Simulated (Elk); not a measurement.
An input for Elk 11.2.3 (patched build) (ZrO2 (Fm-3m)):

```
tasks
  180

xctype
  20

rgkmax
  8.5

gmaxvr
  18.0

lmaxapw
  10

lmaxo
  8

nxlo
  2

lorbcnd
  .true.

autolinengy
  .true.

tshift
  .false.

ngridk
  6 6 6

vkloff
  0.05 0.15 0.25

nempty
  10

swidth
  0.00551

scissor
  0.04442

gmaxrf
  2.5

wplot
  281 100 0
  0.0 0.5168

optcomp
  1 1
  2 2
  3 3

sppath
  './'

avec
  0.0000000000 4.7904557259 4.7904557259
  4.7904557259 0.0000000000 4.7904557259
  4.7904557259 4.7904557259 0.0000000000

atoms
  2
  'Zr.in'
  1
  0.0000000000 0.0000000000 0.0000000000
  'O.in'
  2
  0.2500000000 0.2500000000 0.2500000000
  0.7500000000 0.7500000000 0.7500000000
```

The database entry behind the starting cell differs from later determinations by our own check (about 0.5 % short), so it need not match the best structure at ambient conditions.

```sh
OMP_NUM_THREADS=4 elk > log
```

Q: How long will it take on 4 threads of Arm Neoverse V1, shared host, and how much memory?

It took 10 min; on shared hardware allow 5.1 min to 20 min. Peak host memory was 0.15 GiB.

[Paths, hosts, dates, memory and timing lines, banners, echoed tables and standing remarks are left out of the program output.]

[Logs are printed without paths, hosts, clocks, repeated set-up lines and the standing remarks that a program may print on its own settings, such as how far it seeks lower states.]

[Runs of the session that timed out or met a known fault of the program may be left out.]

[Hosts, paths, dates, database ids (printed as entryN), source tags and the programs' standing remarks are cut or masked in the printed files.]
